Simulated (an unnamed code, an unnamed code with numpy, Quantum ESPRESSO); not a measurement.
# Quantum ESPRESSO and the unnamed code on the carriers of Rb2Te, part 2 of 2

Aim: do two plane-wave programs agree on the gap, masses and deformation potentials of Rb2Te?

Quantum ESPRESSO 7.5 and the unnamed code; DFT LDA, scalar-relativistic, plane waves, GBRV ultrasoft pseudopotentials (the session's first sound run).

So far, gap on the ground-state mesh (eV): step 2 (ground state, Quantum ESPRESSO) 1.81; step 9 (bands over the whole zone, the unnamed code, LDA) 1.81.

## Step 11: Transport from the interpolated bands, the unnamed code

This step: DFT LDA, scalar-relativistic, plane waves, PAW; PAW set soft_1 (unnamed code with numpy post-processing).

This step gave:

```yaml
electron_density_of_states_mass_at_300_k: 0.28 m_e, all valleys; rough where light
```

Mean of the diagonal. Seebeck coefficient against n-type doping:

```
n-type doping (cm^-3)  300 K (μV/K)  600 K (μV/K)  900 K (μV/K)
               1.0e17          -527          -619          -673
               1.0e18          -330          -421          -475
               3.0e18          -240          -328          -382
               1.0e19          -150          -230          -281
               3.0e19         -85.1          -148          -194
               1.0e20         -40.9           -79          -112
               3.0e20         -20.8         -41.1         -61.6
               1.0e21         -14.2           -31             -
```

Mean of the diagonal. Table of Seebeck coefficient by p-type doping:

```
p-type doping (cm^-3)  300 K (μV/K)  600 K (μV/K)  900 K (μV/K)
               1.0e17          1014          1069          1043
               1.0e18           816           870           894
               3.0e18           721           776           800
               1.0e19           618           672           696
               3.0e19           523           577           602
               1.0e20           419           474           498
               3.0e20           324           379           403
               1.0e21           221           275           299
```

Settings: bands on 12×12×12 points, 491 star functions (5 a point), sums on 77×77×77; no shift of the gap.

The thermal density-of-states mass of electrons, 0.28 mₑ, agrees with 0.28 mₑ from the curvature and the valley count.

## Step 12: Deformation potentials, the unnamed code

This step gave:

| Item | Value |
| --- | --- |
| conduction volume potential | -1.505 eV, from the deepest semicore band |
| valence volume potential | -0.024 eV, from the deepest semicore band |
| C44 | 5.7 GPa |
| effective acoustic potentials | 1.51 eV, electrons, as the scattering model takes them: the volume part, with a shear part where a uniaxial potential or b and d were obtained; below cubic symmetry the r.m.s. over the strain directions that were run, each counted once |
| volume deformation potential of the gap | -1.481 eV, dE_gap/dlnV |
| pressure coefficient of the gap | 97.6 meV/GPa |

Central differences at +-0.005; hydro per unit volume strain; trig: xy = yz = xz; mean over a degenerate set; potential at the nuclei: smooth potential under a Gaussian of 0.2 Å, mean over atoms; neither reference gives absolute potentials. Deformation, by row:

```
strain        band  point  kx (Å⁻¹)  ky (Å⁻¹)  kz (Å⁻¹)  dE/d(strain), from the electrostatic potential at the nuclei (eV)  the same from the deepest semicore band (eV)  lowest branch less the mean (eV)  highest branch less the mean (eV)
 hydro  conduction      Γ         0         0         0                                                             -0.315                                        -1.505                                 -                                  -
 hydro     valence      X    -0.761         0         0                                                              1.165                                        -0.024                                 0                                  0
    zz  conduction      Γ         0         0         0                                                             -0.307                                        -1.508                                 -                                  -
    zz     valence      X    -0.761         0         0                                                              0.797                                        -0.404                            -0.358                              0.358
    zz     valence      X         0         0    -0.761                                                              1.937                                         0.736                                 0                                  0
  trig  conduction      Γ         0         0         0                                                             -0.004                                         0.019                                 -                                  -
  trig     valence      X    -0.761         0         0                                                             -0.003                                          0.02                            -1.545                              1.545
```

One per cent more volume, by uniform scaling, moves the gap of 1.81 eV by -15 meV.

## Step 13: Zone-centre phonons and dielectric response, the unnamed code

Phonons follow from the second derivative of the energy, found here by linear response.

This step: DFT LDA, scalar-relativistic, plane waves, PAW; PAW set soft_1 (unnamed code).

Contents of input.yaml:

```yaml
crystal:
  lattice:
    - [0.0, 4.13051267, 4.13051267]
    - [4.13051267, 0.0, 4.13051267]
    - [4.13051267, 4.13051267, 0.0]
  atoms:
    - { symbol: Rb, position: [0.25, 0.25, 0.25] }
    - { symbol: Rb, position: [0.75, 0.75, 0.75] }
    - { symbol: Te, position: [0.0, 0.0, 0.0] }
kpoints:
  mp_grid: { grid: [6, 6, 6] }
hamiltonian:
  xc: lda
  pseudopotentials: { kind: paw, paw: { folder: soft_1 }, xc_functional: pbe }
scf:
  occupations: { method: fixed }
output:
  eigenvalues: true
phonons:
  method: dfpt
  dielectric: true
  rigid_motions: translations
```

Launch:

```
$ dft run input.yaml --threads 4 --pin off --max-ram 9216MiB --backend cpu --events-out ev --progress --plain --runs-dir out
```

It took 23 s on 4 threads of Intel Xeon Platinum 8488C (Sapphire Rapids), shared host; peak memory 0.97 GiB.

This step gave:

* VBM k: 0, -0.5, -0.5
* CBM k: 0, 0, 0
* point group: m-3m

ε∞:

```
3.63 0.00 0.00
0.00 3.63 0.00
0.00 0.00 3.63
```

ε₀ (ions relaxed, fixed cell):

```
5.68 0.00 0.00
0.00 5.68 0.00
0.00 0.00 5.68
```

Born charge (rows field, columns displacement) (e), principal values of the symmetric part by kind of site:

```
atom  atoms with these values    low  middle   high   mean
 Rb1                        2   0.94    0.94   0.94   0.94
 Te3                        1  -1.88   -1.88  -1.88  -1.88
```

In full for Rb1:

```
0.94 0.00 0.00
0.00 0.94 0.00
0.00 0.00 0.94
```

The ions raise the dielectric constant from 3.63 to 5.68, as means over the axes. At Γ itself the modes leave out the LO-TO term; with it the longitudinal polar modes lie above their transverse partners.

## Step 14: What came out

```yaml
gap: 1.81 (Quantum ESPRESSO), 1.81 (unnamed code) eV
electron_conductivity_mass: 0.277 (Quantum ESPRESSO), 0.277 (unnamed code) mₑ
seebeck_n_type_1e19_cm_minus3_300_k: -149 (Quantum ESPRESSO), -150 (unnamed code) µV/K
seebeck_p_type_1e19_cm_minus3_300_k: 617 (Quantum ESPRESSO), 618 (unnamed code) µV/K
volume_deformation_potential_of_the_gap: -1.48 (Quantum ESPRESSO), -1.48 (unnamed code) eV
pressure_coefficient_of_the_gap: 97 (Quantum ESPRESSO), 97.6 (unnamed code) meV/GPa
bulk_modulus: 15.2 (Quantum ESPRESSO), 15.2 (unnamed code) GPa
c44: 5.6 (Quantum ESPRESSO), 5.7 (unnamed code) GPa
eps_infinity: 3.62 (Quantum ESPRESSO), 3.63 (unnamed code)
static_dielectric_constant: 5.67 (Quantum ESPRESSO), 5.68 (unnamed code)
```

In words: The gaps differ by 0 meV. Among the quantities of the table that exceed 0.2 in their units, and the masses, the largest relative difference is in the C44 (1.8 %), and the median over these 10 is 0.2 %. The programs use different potentials, which explains part of the differences. Potentials of a single edge depend on each program's reference level, so only differences of edges are ranked here. The runs shown took, of CPU time, 1.8 min in the unnamed code, on shared hosts. The structure was relaxed in Quantum ESPRESSO beforehand. The strained runs behind the potentials are not shown. Semilocal functionals usually give gaps that are too small, and light masses that are too light along with them. Spin–orbit coupling is left out, which can shift and split bands of the heavier elements. The PAW files were made for PBE, whichever functional acts on the valence electrons.

[Launcher and loader lines and one remark on files are left out of these logs.]

[Logs are printed without paths, hosts, clocks, repeated set-up lines and the standing remarks that a program may print on its own settings, such as how far it seeks lower states.]

[Hosts, paths, dates, database ids (printed as entryN), source tags and the programs' standing remarks are cut or masked in the printed files.]
